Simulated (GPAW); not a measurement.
Computed N K edges (GPAW, LDA, excited-electron core hole (neutral cell), supercells with 5.8 to 6.9 Å between holes, Gaussian full width 0.9 eV up to 4 eV, rising linearly to 3.5 eV at 25 eV, without spin-orbit coupling) of these absorbers are given in random order:
A. TaN (P-6m2): 6 Ta at 2.23 Å (trigonal prismatic, site symmetry -6m2)
B. TaN (P6_3/mmc): 6 Ta at 2.15 Å (distorted trigonal prismatic, site symmetry -6m2)
C. TaN (Fm-3m): 6 Ta at 2.18 Å (octahedral, site symmetry m-3m)

Energy from 395.0 eV of photon energy (total-energy differences, less 7.8 eV, the free-atom term for the hole's spin); mean of 1 over the first 20 eV. In the free atom LDA prices this hole about 4 eV below PBE, which is itself good to a few eV.

| E (eV) | spectrum 1 | spectrum 2 | spectrum 3 |
| --- | --- | --- | --- |
| -2.00 | 0.00 | 0.00 | 0.00 |
| -1.25 | 0.00 | 0.00 | 0.00 |
| -0.50 | 0.15 | 0.06 | 0.05 |
| 0.25 | 1.12 | 0.81 | 0.83 |
| 1.00 | 1.22 | 1.72 | 2.03 |
| 1.75 | 1.13 | 2.06 | 2.24 |
| 2.50 | 0.92 | 1.60 | 2.34 |
| 3.25 | 0.75 | 1.17 | 2.38 |
| 4.00 | 1.54 | 1.22 | 1.97 |
| 4.75 | 2.22 | 1.70 | 1.70 |
| 5.50 | 2.66 | 1.57 | 1.19 |
| 6.25 | 2.62 | 1.69 | 0.71 |
| 7.00 | 2.05 | 2.02 | 0.48 |
| 7.75 | 1.51 | 1.86 | 0.64 |
| 8.50 | 0.99 | 1.28 | 0.71 |
| 9.25 | 0.69 | 1.03 | 0.72 |
| 10.00 | 0.69 | 1.28 | 0.72 |
| 10.75 | 1.02 | 1.12 | 0.90 |
| 11.50 | 1.15 | 0.68 | 0.92 |
| 12.25 | 0.81 | 0.45 | 0.73 |
| 13.00 | 0.50 | 0.41 | 0.63 |
| 13.75 | 0.42 | 0.42 | 0.66 |
| 14.50 | 0.43 | 0.47 | 0.65 |
| 15.25 | 0.44 | 0.54 | 0.58 |
| 16.00 | 0.41 | 0.53 | 0.58 |
| 16.75 | 0.36 | 0.38 | 0.61 |
| 17.50 | 0.33 | 0.21 | 0.59 |
| 18.25 | 0.30 | 0.14 | 0.51 |
| 19.00 | 0.27 | 0.18 | 0.41 |
| 19.75 | 0.26 | 0.28 | 0.33 |
| 20.50 | 0.26 | 0.37 | 0.31 |
| 21.25 | 0.28 | 0.42 | 0.35 |
| 22.00 | 0.34 | 0.45 | 0.40 |
| 22.75 | 0.43 | 0.52 | 0.44 |
| 23.50 | 0.56 | 0.64 | 0.46 |
| 24.25 | 0.71 | 0.77 | 0.47 |
| 25.00 | 0.85 | 0.89 | 0.48 |
| 25.75 | 0.96 | 1.03 | 0.51 |
| 26.50 | 1.05 | 1.21 | 0.56 |
| 27.25 | 1.11 | 1.41 | 0.64 |
| 28.00 | 1.17 | 1.54 | 0.73 |
| 28.75 | 1.22 | 1.50 | 0.79 |
| 29.50 | 1.24 | 1.27 | 0.80 |
| 30.25 | 1.20 | 0.96 | 0.78 |
| 31.00 | 1.08 | 0.66 | 0.74 |
| 31.75 | 0.90 | 0.45 | 0.74 |

**Question.** Which spectrum belongs to which crystal?

Spectrum 1 is B (rising edge 394.9 eV, maxima 0.6 eV (1.36) and 5.9 eV (2.76) above its zero). Spectrum 2 is C (rising edge 395.1 eV, maxima 1.4 eV (2.07) and 7.0 eV (2.03) above its zero). Spectrum 3 is A (rising edge 395.2 eV, maxima 2.9 eV (2.41) and 11.1 eV (0.95) above its zero). After the best relative shift (up to 4 eV allowed) the most alike pair, TaN (Fm-3m) and TaN (P6_3/mmc), differs by 36 % r.m.s., the least alike, TaN (Fm-3m) and TaN (P-6m2), by 49 %. Between 0 and 20 eV on the axis shown, these two part most near 7.0 eV, where TaN (Fm-3m) is higher by 1.5. The rising edges span 0.3 eV, lowest for TaN (P6_3/mmc). The computed edges of the forms differ. How much of a difference is left by the finite cells wasn't tested for these crystals.

 Lifetime broadening is put in by hand, and intensities beyond about 20 eV depend on it. Meshes are coarse enough for small ripples in TaN (P-6m2) and TaN (P6_3/mmc). Some cells keep the holes under 6.5 Å apart, so shapes are probably not fully converged. The structures are entries of the Crystallography Open Database, used as given.

Wall times in the study that this comes from, which may hold more runs than are used here (GPAW, LDA, TaN, cutoff 500 eV), on shared hosts:

| run | atoms | k-mesh | spectrum's k-mesh | empty bands | core hole | hardware | wall time |
| --- | --- | --- | --- | --- | --- | --- | --- |
| SCF | 2 | 10×10×10 | – | – | – | 4 MPI ranks of Arm Neoverse V2 | 3.6 s |
| SCF | 26 | 4×4×4 | – | – | – | 4 MPI ranks of Arm Neoverse V2 | 4 min |
| core-level spectrum | 26 | 4×4×4 | 5×5×5 | 228 | XCH | 4 MPI ranks of Arm Neoverse V2 | 13 min |
| SCF | 4 | 9×9×5 | – | – | – | 4 MPI ranks of Intel Xeon Platinum 8375C at 2.90GHz (Ice Lake) | 10 s |
| SCF | 16 | 4×4×4 | – | – | – | 4 MPI ranks of Intel Xeon Platinum 8375C at 2.90GHz (Ice Lake) | 1.8 min |
| core-level spectrum | 16 | 4×4×4 | 5×5×5 | 137 | XCH | 4 MPI ranks of Intel Xeon Platinum 8375C at 2.90GHz (Ice Lake) | 4.6 min |
| SCF | 2 | 10×10×9 | – | – | – | 4 MPI ranks of Intel Xeon 6975P-C (Granite Rapids) | 5 s |
| SCF | 24 | 3×3×3 | – | – | – | 4 MPI ranks of Intel Xeon 6975P-C (Granite Rapids) | 93 s |
| core-level spectrum | 24 | 3×3×3 | 4×4×4 | 216 | XCH | 4 MPI ranks of Intel Xeon 6975P-C (Granite Rapids) | 6.3 min |

[Hosts, paths, dates, database ids (printed as entryN), source tags and the programs' standing remarks are cut or masked in the printed files.]
